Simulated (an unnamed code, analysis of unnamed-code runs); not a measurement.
# V_S in monolayer HfS2: energy, spin and levels, part 2 of 3

Question: what does V_S cost in monolayer HfS2, which spin state does it take, and where do its states lie against the vacuum level? Model: a cell of 27 host atoms with 1 S taken out, with vacuum above and below.

unnamed code; plane-wave PAW DFT, PBEsol and LDA; supercells relaxed in a periodic cell with vacuum, the primitive cell and the final single points with the Coulomb interaction cut along the normal.

So far. Step 4 (Band edges against the vacuum level): The band edges were searched for over the zone, on the density of this mesh. The valence top lies 6.29 eV and the conduction bottom 5.20 eV below the vacuum level: a gap of 1.09 eV.

## (5) Relaxing the neutral defect

Level of this step: plane-wave PAW DFT, PBEsol, fully periodic cell with vacuum; relaxation of a defect in a monolayer at fixed charge, a uniform background where charged (unnamed code).

Atoms start from random displacements, so no symmetry is imposed. The relaxation runs in a plain periodic cell, 17 Å high against 33 Å with the cut-off, with 14 Å between the perfect sheet and its image; that is cheaper, but a defect with a dipole feels the field of its images there. Several total moments are run in turn (0 without spin polarisation, the others held), because an open shell can settle in more than one spin state.

The input, q0.relax/input.yaml:

```yaml
crystal:
  lattice:
    - [10.79133016, 0.0, 0.0]
    - [-5.39566508, 9.34556606, 0.0]
    - [0.0, 0.0, 17.0]
  atoms:
    - { symbol: Hf, position: [0.33333333, 0.33333333, 0.5] }
    - { symbol: S, position: [0.22222222, 0.11111111, 0.58503948] }
    - { symbol: S, position: [0.11111111, 0.22222222, 0.41496052] }
    - { symbol: Hf, position: [0.33333333, 0.66666667, 0.5] }
    - { symbol: S, position: [0.22222222, 0.44444444, 0.58503948] }
    - { symbol: S, position: [0.11111111, 0.55555556, 0.41496052] }
    - { symbol: Hf, position: [0.33333333, 1.0, 0.5] }
    - { symbol: S, position: [0.22222222, 0.77777778, 0.58503948] }
    - { symbol: S, position: [0.11111111, 0.88888889, 0.41496052] }
    - { symbol: Hf, position: [0.66666667, 0.33333333, 0.5] }
    - { symbol: S, position: [0.55555556, 0.11111111, 0.58503948] }
    - { symbol: S, position: [0.44444444, 0.22222222, 0.41496052] }
    - { symbol: Hf, position: [0.66666667, 0.66666667, 0.5] }
    - { symbol: S, position: [0.44444444, 0.55555556, 0.41496052] }
    - { symbol: Hf, position: [0.66666667, 1.0, 0.5] }
    - { symbol: S, position: [0.55555556, 0.77777778, 0.58503948] }
    - { symbol: S, position: [0.44444444, 0.88888889, 0.41496052] }
    - { symbol: Hf, position: [1.0, 0.33333333, 0.5] }
    - { symbol: S, position: [0.88888889, 0.11111111, 0.58503948] }
    - { symbol: S, position: [0.77777778, 0.22222222, 0.41496052] }
    - { symbol: Hf, position: [1.0, 0.66666667, 0.5] }
    - { symbol: S, position: [0.88888889, 0.44444444, 0.58503948] }
    - { symbol: S, position: [0.77777778, 0.55555556, 0.41496052] }
    - { symbol: Hf, position: [1.0, 1.0, 0.5] }
    - { symbol: S, position: [0.88888889, 0.77777778, 0.58503948] }
    - { symbol: S, position: [0.77777778, 0.88888889, 0.41496052] }
basis:
  ecutwfc: 420
  xc_grid: 2
hamiltonian:
  xc: pbesol
kpoints:
  mp_grid: { grid: [2, 2, 1] }
scf:
  occupations: { method: fixed }
  max_iter: 60
output:
  forces: true
relax:
  f_tol: 0.02
  max_steps: 80
  random_displacement: { amplitude: 0.08, seed: 2583 }
```

On the command line:

```
> dft run input.yaml --threads 4 --pin off --max-ram 10362MiB --backend cpu --events-out ev --progress --plain --runs-dir out
```

Numbers of over 12 decimals in the logs are rounded to 6 here.

Output:

```text
[...]
Crystal: 26 atoms, lattice volume = 1714.469 Å³
Basis set: ecut = 420 eV, 33477 PW (Γ), exchange–correlation on 150×150×240 points (8 copies of the dense FFT grid, shifted against one another)
Bands: 202, of which v1, the nominal top of the filled ones, is band 168 counted from 1 (167 counted from 0)
Symmetry: 1 space group operations
k-points: 4
[...]
SCF iter   1: F=—  HF=-155463.291306 eV  |F-HF|=—  |Δ(HF+E_count)|=         —  Δρ=4.67e-3  dr2=1.38e0  ethr=1.77e-3  ⟨swp⟩=5.2  Hψ=2733  notcnv=0  defer=115
[...]
SCF iter   9: F=-155463.092307 eV  HF=-155463.092312 eV  |F-HF|=5.27e-6  |Δ(HF+E_count)|=   5.97e-6  Δρ=1.45e-5  dr2=9.28e-6  ethr=2.98e-9  ⟨swp⟩=5.0  Hψ=2894  notcnv=0
SCF 1 converged in 9 iterations: F = -155463.092307 eV  dr2 = 9.28e-6
[...]
relax step   1: F+E_penalty+E_count = -155463.09230712 eV  Δ(F+E_penalty+E_count) = +0.000e0 eV  max|allowed force component| = 1.315e0 eV/Å  Δτ_max = 0.0000 Å  (9 SCF iters, dr2 threshold 1.00e-5 eV, accepted)
[...]
relax step   2: F+E_penalty+E_count = -155463.80100122 eV  Δ(F+E_penalty+E_count) = -7.087e-1 eV  max|allowed force component| = 8.892e-1 eV/Å  Δτ_max = 0.1988 Å  (8 SCF iters, dr2 threshold 1.00e-4 eV, accepted)
relax step   3: F+E_penalty+E_count = -155464.39052990 eV  Δ(F+E_penalty+E_count) = -5.895e-1 eV  max|allowed force component| = 3.056e-1 eV/Å  Δτ_max = 0.2000 Å  (7 SCF iters, dr2 threshold 4.94e-5 eV, accepted)
relax step   4: F+E_penalty+E_count = -155464.43223724 eV  Δ(F+E_penalty+E_count) = -4.171e-2 eV  max|allowed force component| = 1.450e-1 eV/Å  Δτ_max = 0.1017 Å  (7 SCF iters, dr2 threshold 1.10e-5 eV, accepted)
relax step   5: F+E_penalty+E_count = -155464.44542387 eV  Δ(F+E_penalty+E_count) = -1.319e-2 eV  max|allowed force component| = 4.391e-2 eV/Å  Δτ_max = 0.0470 Å  (7 SCF iters, dr2 threshold 2.48e-6 eV, accepted)
[...]
relax step   6: F+E_penalty+E_count = -155464.44635248 eV  Δ(F+E_penalty+E_count) = -9.286e-4 eV  max|allowed force component| = 1.065e-2 eV/Å  Δτ_max = 0.0091 Å  (7 SCF iters, accepted)
SCF converged after 7 iterations
Free energy (F): -155464.446352 eV
[...]
Internal energy: -155464.446352 eV  (E = F + TS)
E sigma→0 (E₀):  -155464.446352 eV
Fermi energy:    0.131472 eV
[...]
--- Forces (eV/Å), atoms counted from 1 ---
  atom   1  Hf     0.00455779     0.00361236     0.00432836
  atom   2  S      0.00167600    -0.00075052    -0.00087048
  atom   3  S     -0.00832401    -0.00482891    -0.00208368
  atom   4  Hf    -0.00003589     0.00093399    -0.00100664
  atom   5  S     -0.00199810    -0.00025346     0.00089251
  atom   6  S     -0.00088468    -0.00086235     0.00076345
  atom   7  Hf     0.00105359    -0.00256111    -0.00112663
  atom   8  S     -0.00035904    -0.00013019     0.00193862
  atom   9  S      0.00006805     0.00065126     0.00074579
  atom  10  Hf    -0.00387959     0.00161522     0.00664099
  atom  11  S     -0.00054446     0.00046636    -0.00156939
  atom  12  S     -0.00003120    -0.00359126    -0.00308899
  atom  13  Hf    -0.00295926    -0.00601623     0.00197105
  atom  14  S     -0.00338142     0.00232763    -0.00216427
  atom  15  Hf     0.00025202     0.00121351     0.00288091
  atom  16  S     -0.00042871     0.00121969     0.00009413
  atom  17  S     -0.00007910     0.00072947    -0.00058962
  atom  18  Hf     0.00037457    -0.00177991     0.00259137
  atom  19  S      0.00034088     0.00038236    -0.00189832
  atom  20  S      0.00985298    -0.00640667    -0.00207499
  atom  21  Hf     0.00235960     0.00010827    -0.00330484
  atom  22  S     -0.00041106    -0.00048483     0.00063101
  atom  23  S      0.00495944     0.00154794    -0.00278326
  atom  24  Hf    -0.00326600     0.00245842    -0.00174083
  atom  25  S      0.00036126    -0.00025844     0.00087017
  atom  26  S      0.00071897     0.01064787    -0.00000955
  max |Σ_I F_I| component: 3.69e-5 eV/Å
--- Relaxed structure (6 steps of the walk, 6 accepted, 0 SCFs on fresh bases) ---
  F+E_penalty+E_count = -155464.44635248 eV   max|allowed force component| = 1.065e-2 eV/Å
  atoms:
    - { symbol: Hf, position: [0.307347, 0.320037, 0.488508] }
    - { symbol: S, position: [0.229078, 0.120235, 0.584990] }
    - { symbol: S, position: [0.096409, 0.214543, 0.411585] }
    - { symbol: Hf, position: [0.332201, 0.667313, 0.500250] }
    - { symbol: S, position: [0.229089, 0.441619, 0.584939] }
    - { symbol: S, position: [0.109503, 0.552246, 0.416398] }
    - { symbol: Hf, position: [0.332209, 0.997655, 0.500287] }
    - { symbol: S, position: [0.222127, 0.777425, 0.586775] }
    - { symbol: S, position: [0.109481, 0.890031, 0.416437] }
    - { symbol: Hf, position: [0.679467, 0.320065, 0.488507] }
    - { symbol: S, position: [0.557934, 0.120205, 0.584965] }
    - { symbol: S, position: [0.447325, 0.227875, 0.416941] }
    - { symbol: Hf, position: [0.679499, 0.692177, 0.488565] }
    - { symbol: S, position: [0.447378, 0.552184, 0.416953] }
    - { symbol: Hf, position: [0.666368, 0.999546, 0.507025] }
    - { symbol: S, position: [0.557888, 0.770458, 0.584965] }
    - { symbol: S, position: [0.447306, 0.890040, 0.416415] }
    - { symbol: Hf, position: [0.999982, 0.333183, 0.507016] }
    - { symbol: S, position: [0.888754, 0.110784, 0.591994] }
    - { symbol: S, position: [0.784928, 0.214619, 0.411562] }
    - { symbol: Hf, position: [1.001897, 0.667329, 0.500299] }
    - { symbol: S, position: [0.879333, 0.441609, 0.584953] }
    - { symbol: S, position: [0.771618, 0.552213, 0.416962] }
    - { symbol: Hf, position: [0.999979, 0.999535, 0.507096] }
    - { symbol: S, position: [0.879340, 0.770450, 0.585004] }
    - { symbol: S, position: [0.784942, 0.903058, 0.411588] }
```

It took 2.2 min on 4 threads of Arm Neoverse V1, shared host; peak memory 5.5 GiB; 8.5 min of CPU time.

In the next tables energies count from the displaced start, and moves from the positions in the input.

Relaxation path:

| step | energy less that of the first step (eV) | largest force component (eV/Å) |
| --- | --- | --- |
| 1 | 0.0000 | 1.3147 |
| 2 | -0.7087 | 0.8892 |
| 3 | -1.2982 | 0.3056 |
| 4 | -1.3399 | 0.1450 |
| 5 | -1.3531 | 0.0439 |
| 6 | -1.3540 | 0.0106 |

The atoms that moved most (Å, from the sites as typed, ahead of the random displacement, the mean shift of all atoms taken out):

```
atom      dx      dy      dz  length
 Hf1  -0.209  -0.121  -0.193   0.309
Hf10   0.209  -0.121  -0.193   0.309
Hf13   0.000   0.242  -0.192   0.309
  S3  -0.118  -0.068  -0.055   0.147
 S20   0.118  -0.068  -0.055   0.146
 S26   0.000   0.136  -0.055   0.146
Hf24   0.002  -0.001   0.123   0.123
Hf15  -0.001  -0.001   0.122   0.122
```

The relaxed structure:

```xyz
26
Lattice="10.7913 0.0000 0.0000 -5.3957 9.3456 0.0000 0.0000 0.0000 17.0000" Properties=species:S:1:pos:R:3
Hf    1.5899    2.9909    8.3046
S     1.8233    1.1237    9.9448
S    -0.1172    2.0050    6.9969
Hf   -0.0157    6.2364    8.5042
S     0.0893    4.1272    9.9440
S    -1.7981    5.1611    7.0788
Hf   -1.7980    9.3236    8.5049
S    -1.7977    7.2655    9.9752
S    -3.6209    8.3178    7.0794
Hf    5.6054    2.9912    8.3046
S     5.3723    1.1234    9.9444
S     3.5977    2.1296    7.0880
Hf    3.5979    6.4688    8.3056
S     1.8484    5.1605    7.0882
Hf    1.7978    9.3413    8.6194
S     1.8632    7.2004    9.9444
S     0.0247    8.3179    7.0791
Hf    8.9934    3.1138    8.6193
S     8.9931    1.0353   10.0639
S     7.3124    2.0057    6.9966
Hf    7.2111    6.2366    8.5051
S     7.1064    4.1271    9.9442
S     5.3472    5.1607    7.0884
Hf    5.3979    9.3412    8.6206
S     5.3322    7.2003    9.9451
S     3.5980    8.4396    6.9970
```

The atoms nearest to the centre after the run:

| atom | distance (Å) |
| --- | --- |
| Hf13 | 2.837 |
| Hf1 | 2.841 |
| Hf10 | 2.842 |
| S14 | 3.498 |
| S23 | 3.499 |
| S12 | 3.502 |
| S16 | 3.506 |
| S25 | 3.506 |
| S5 | 3.508 |
| S22 | 3.509 |
| S2 | 3.511 |
| S11 | 3.512 |

All neutral relaxations:

| moment (μB) | filling | outcome | structures computed | largest displacement from the input (Å) | added thickness (Å) | time |
| --- | --- | --- | --- | --- | --- | --- |
| 0 | fixed | converged | 6 | 0.31 | 0.18 | 2.2 min |
| 2 | smeared | converged | 10 | 0.33 | 0.17 | 12 min |

With the common shift of the atoms taken out, the largest displacement is 0.31 Å, and the sheet with its defect is 0.18 Å thicker than the perfect one.

## (6) Energies and states on the vacuum scale

Single points with the cut-off give energies without the images along the normal, and levels against the vacuum; the images in the plane remain.

The cell differs from the one that the last finished run ended in (c 17.000 → 33.000 Å).

The input, q0.point.pbesol/input.yaml:

```yaml
crystal:
  lattice:
    - [10.79133016, 0.0, 0.0]
    - [-5.39566508, 9.34556606, 0.0]
    - [0.0, 0.0, 33.0]
  atoms:
    - { symbol: Hf, position: [0.30734711, 0.32003696, 0.49407963] }
    - { symbol: S, position: [0.22907778, 0.12023527, 0.54378293] }
[... 7 atom lines left out ...]
    - { symbol: Hf, position: [0.67946743, 0.32006495, 0.49407952] }
[... 1 atom line left out ...]
    - { symbol: S, position: [0.44732533, 0.2278748, 0.45721217] }
    - { symbol: Hf, position: [0.67949873, 0.69217725, 0.49410934] }
    - { symbol: S, position: [0.4473778, 0.55218354, 0.45721835] }
[... 8 atom lines left out ...]
    - { symbol: S, position: [0.77161791, 0.55221314, 0.45722297] }
[... 2 atom lines left out ...]
    - { symbol: S, position: [0.78494245, 0.90305834, 0.45445465] }
  periodic: [true, true, false]
basis:
  ecutwfc: 420
  xc_grid: 2
hamiltonian:
  xc: pbesol
kpoints:
  mp_grid: { grid: [2, 2, 1] }
scf:
  occupations: { method: fixed }
  max_iter: 60
output:
  forces: true
  eigenvalues: true
  eigenstates: { localisation: true }
  populations: true
  band_densities: [{ bands: [v1, v1] }, { bands: [c1, c1] }]
  dos: { e_range: [-4, 4], de: 0.05, method: smearing }
  write_density: true
  write_potential: true
  volumetric_format: npy
checkpoint:
  write: "../q0.point.pbesol.run"
  compress: false
  write_wavefunctions: false
  write_every: 100000
```

Output:

```text
[...]
Crystal: 26 atoms, lattice volume = 3328.086 Å³
Basis set: ecut = 420 eV, 64971 PW (Γ), exchange–correlation on 150×150×450 points (8 copies of the dense FFT grid, shifted against one another)
Bands: 202, of which v1, the nominal top of the filled ones, is band 168 counted from 1 (167 counted from 0)
Symmetry: 1 space group operations
[...]
k-points: 4
[...]
SCF iter   1: F=—  HF=-155464.603637 eV  |F-HF|=—  |Δ(HF+E_count)|=         —  Δρ=3.21e-3  dr2=7.47e-1  ethr=1.77e-3  ⟨swp⟩=7.0  Hψ=3681  notcnv=0  defer=126
[...]
SCF iter  11: F=-155464.446330 eV  HF=-155464.446330 eV  |F-HF|=1.10e-7  |Δ(HF+E_count)|=   1.60e-7  Δρ=9.13e-7  dr2=3.48e-8  ethr=2.98e-11  ⟨swp⟩=36.0  Hψ=12454  notcnv=0
SCF 1 converged in 11 iterations: F = -155464.446330 eV  dr2 = 3.48e-8
[...]
SCF converged after 11 iterations
Free energy (F): -155464.446330 eV
[...]
Internal energy: -155464.446330 eV  (E = F + TS)
E sigma→0 (E₀):  -155464.446330 eV
Fermi energy:    -5.073922 eV
[...]
--- Forces (eV/Å), atoms counted from 1 ---
  atom   1  Hf     0.00472628     0.00370153     0.00382861
  atom   2  S      0.00168491    -0.00077001    -0.00061576
  [... 2 atoms left out ...]
  atom   5  S     -0.00194283    -0.00020672     0.00115665
  [... 4 atoms left out ...]
  atom  10  Hf    -0.00405059     0.00171442     0.00613980
  [... 1 atom left out ...]
  atom  12  S     -0.00004362    -0.00359200    -0.00286407
  atom  13  Hf    -0.00295158    -0.00618371     0.00142611
  atom  14  S     -0.00337706     0.00234708    -0.00193105
  [... 1 atom left out ...]
  atom  16  S     -0.00043024     0.00118971     0.00034848
  [... 5 atoms left out ...]
  atom  22  S     -0.00045823    -0.00044084     0.00090129
  atom  23  S      0.00494030     0.00157502    -0.00255685
  [... 1 atom left out ...]
  atom  25  S      0.00035838    -0.00025827     0.00112471
  [... 1 atom left out ...]
  max |Σ_I F_I| component: 2.69e-5 eV/Å
--- Band table (eV) ---
[...]
[... further k-points left out ...]
  ° read free of the cell's end (the report's vacuum.weakly_bound_levels)
--- Löwdin populations: 26 sites ---
  site symbol       q [e]
     0     Hf     25.3550
     1      S      6.2685
  [... 2 atoms left out ...]
     4      S      6.2685
  [... 4 atoms left out ...]
     9     Hf     25.3549
  [... 1 atom left out ...]
    11      S      6.2995
    12     Hf     25.3550
    13      S      6.2997
  [... 1 atom left out ...]
    15      S      6.2685
  [... 5 atoms left out ...]
    21      S      6.2685
    22      S      6.2996
  [... 1 atom left out ...]
    24      S      6.2684
  [... 1 atom left out ...]
  spilling = 0.004053 (of n_electrons = 336.000000)
--- Band densities, each state counted as filled ---
  window                                       electrons  max residual (eV)  cut levels
  bands: [v1, v1]                               2.000000             3.7e-9           0
  bands: [c1, c1]                               2.000000             4.8e-4           1
```

Wall time 2.3 min (4 threads); peak memory 7.4 GiB; 9.1 min of CPU time.

With the cut-off the largest force on the relaxed structure is 0.012 eV/Å, so the structure stays at rest.

States next to the filling edge at the first k-point, on the run's own zero (eigenstates.tsv). The participation number counts the atoms that a state is spread over, of 26; bands count from 0.

| spin | band | energy (eV) | occupation | participation | largest share on | share |
| --- | --- | --- | --- | --- | --- | --- |
| both | 162 | -7.136 | 2.00 | 14.0 | S23 | 0.10 |
| both | 163 | -7.136 | 2.00 | 14.0 | S14 | 0.12 |
| both | 164 | -7.119 | 2.00 | 16.2 | S9 | 0.09 |
| both | 165 | -6.551 | 2.00 | 17.3 | S9 | 0.09 |
| both | 166 | -6.551 | 2.00 | 17.3 | S17 | 0.10 |
| both | 167 | -5.147 | 2.00 | 16.6 | Hf15 | 0.09 |
| both | 168 | -4.976 | 0.00 | 17.9 | Hf15 | 0.10 |
| both | 169 | -4.976 | 0.00 | 17.9 | Hf18 | 0.08 |
| both | 170 | -4.777 | 0.00 | 17.4 | Hf24 | 0.11 |
| both | 171 | -4.777 | 0.00 | 17.4 | Hf15 | 0.11 |
| both | 172 | -4.716 | 0.00 | 17.6 | Hf4 | 0.10 |

Under PBEsol at the first k-point of a 2×2×1 Γ-centred mesh, the highest filled state is spread over 17 of 26 atoms, and the lowest empty one, 0.17 eV above it, is spread over 18 of 26 atoms.

Löwdin populations of the atoms near the centre, and their excess over far atoms of the same element, which can also hold differences between inequivalent host sites (the log counts sites from 0):

```csv
atom,distance from the centre (Å),electrons,excess
Hf13,2.84,25.355,0.001
Hf1,2.84,25.355,0.001
Hf10,2.84,25.355,0.001
S14,3.50,6.300,0.054
S23,3.50,6.300,0.054
S12,3.50,6.300,0.054
S16,3.51,6.269,0.023
S25,3.51,6.268,0.023
```

Smooth density of the highest filled band in the ca plane at fractional y = 0.444, through the centre, with atoms of S within 0.45 Å of it.

Values in units of 1e-2 Å⁻³, 13 rows by 16 columns, each cell a mean:
```
0.0 0.0 0.0 0.0 0.0 0.2 0.4 0.3 0.3 0.1 0.0 0.0 0.0 0.0 0.0 0.0
0.0 0.0 0.0 0.0 0.0 0.1 0.2 0.1 0.7 0.4 0.0 0.0 0.0 0.0 0.0 0.0
0.0 0.0 0.0 0.0 0.0 0.2 0.2 0.3 0.2 0.1 0.0 0.0 0.0 0.0 0.0 0.0
0.0 0.0 0.0 0.0 0.1 0.2 0.1 0.5 0.2 0.0 0.0 0.0 0.0 0.0 0.0 0.0
0.0 0.0 0.0 0.0 0.0 0.1 0.1 0.4 0.2 0.0 0.0 0.0 0.0 0.0 0.0 0.0
0.0 0.0 0.0 0.0 0.0 0.0 0.1 0.3 0.2 0.0 0.0 0.0 0.0 0.0 0.0 0.0
0.0 0.0 0.0 0.0 0.0 0.0 0.1 0.4 0.2 0.0 0.0 0.0 0.0 0.0 0.0 0.0
0.0 0.0 0.0 0.0 0.1 0.2 0.1 0.5 0.2 0.0 0.0 0.0 0.0 0.0 0.0 0.0
0.0 0.0 0.0 0.0 0.1 0.2 0.2 0.4 0.2 0.1 0.0 0.0 0.0 0.0 0.0 0.0
0.0 0.0 0.0 0.0 0.0 0.1 0.2 0.2 0.6 0.4 0.0 0.0 0.0 0.0 0.0 0.0
0.0 0.0 0.0 0.0 0.0 0.1 0.3 0.2 0.5 0.3 0.0 0.0 0.0 0.0 0.0 0.0
0.0 0.0 0.0 0.0 0.1 0.3 0.4 1.0 0.3 0.0 0.0 0.0 0.0 0.0 0.0 0.0
0.0 0.0 0.0 0.0 0.1 0.3 0.4 1.5 0.3 0.0 0.0 0.0 0.0 0.0 0.0 0.0
```
Columns run along c (16.0 Å, from fractional 0.30 to 0.79 of the cell), rows up along a (10.8 Å). Atoms in or near the plane, at fractional coordinates: S at (0.54, 0.23), S at (0.54, 0.88).

Smooth density of the lowest empty band in the ca plane at fractional y = 0.444, through the centre, with atoms of S within 0.45 Å of it.

Values in units of 1e-2 Å⁻³, 13 rows by 16 columns, each cell a mean:
```
0.0 0.0 0.0 0.0 0.0 0.1 0.3 0.4 0.3 0.1 0.0 0.0 0.0 0.0 0.0 0.0
0.0 0.0 0.0 0.0 0.0 0.1 0.2 0.2 0.7 0.5 0.0 0.0 0.0 0.0 0.0 0.0
0.0 0.0 0.0 0.0 0.0 0.1 0.3 0.5 0.2 0.1 0.0 0.0 0.0 0.0 0.0 0.0
0.0 0.0 0.0 0.0 0.1 0.2 0.6 0.8 0.2 0.0 0.0 0.0 0.0 0.0 0.0 0.0
0.0 0.0 0.0 0.0 0.0 0.1 0.2 0.4 0.2 0.0 0.0 0.0 0.0 0.0 0.0 0.0
0.0 0.0 0.0 0.0 0.0 0.0 0.1 0.2 0.1 0.0 0.0 0.0 0.0 0.0 0.0 0.0
0.0 0.0 0.0 0.0 0.0 0.1 0.2 0.3 0.1 0.0 0.0 0.0 0.0 0.0 0.0 0.0
0.0 0.0 0.0 0.0 0.0 0.3 0.6 0.7 0.2 0.0 0.0 0.0 0.0 0.0 0.0 0.0
0.0 0.0 0.0 0.0 0.0 0.1 0.4 0.7 0.2 0.0 0.0 0.0 0.0 0.0 0.0 0.0
0.0 0.0 0.0 0.0 0.0 0.1 0.2 0.2 0.6 0.4 0.0 0.0 0.0 0.0 0.0 0.0
0.0 0.0 0.0 0.0 0.0 0.1 0.2 0.2 0.4 0.3 0.0 0.0 0.0 0.0 0.0 0.0
0.0 0.0 0.0 0.0 0.0 0.1 0.3 1.3 0.4 0.0 0.0 0.0 0.0 0.0 0.0 0.0
0.0 0.0 0.0 0.0 0.1 0.1 0.3 1.9 0.5 0.0 0.0 0.0 0.0 0.0 0.0 0.0
```
Columns run along c (16.0 Å, from fractional 0.30 to 0.79 of the cell), rows up along a (10.8 Å). Atoms in or near the plane, at fractional coordinates: S at (0.54, 0.23), S at (0.54, 0.88).

[end of part 2 of 3]

[Logs are printed without paths, hosts, clocks, repeated set-up lines and the standing remarks that a program may print on its own settings, such as how far it seeks lower states.]

[Hosts, paths, dates, database ids (printed as entryN), source tags and the programs' standing remarks are cut or masked in the printed files.]

[Maps of the electrostatic potential energy from the unnamed code leave out the sawtooth potential of an applied field or a dipole correction, so their vacuum need not be flat.]
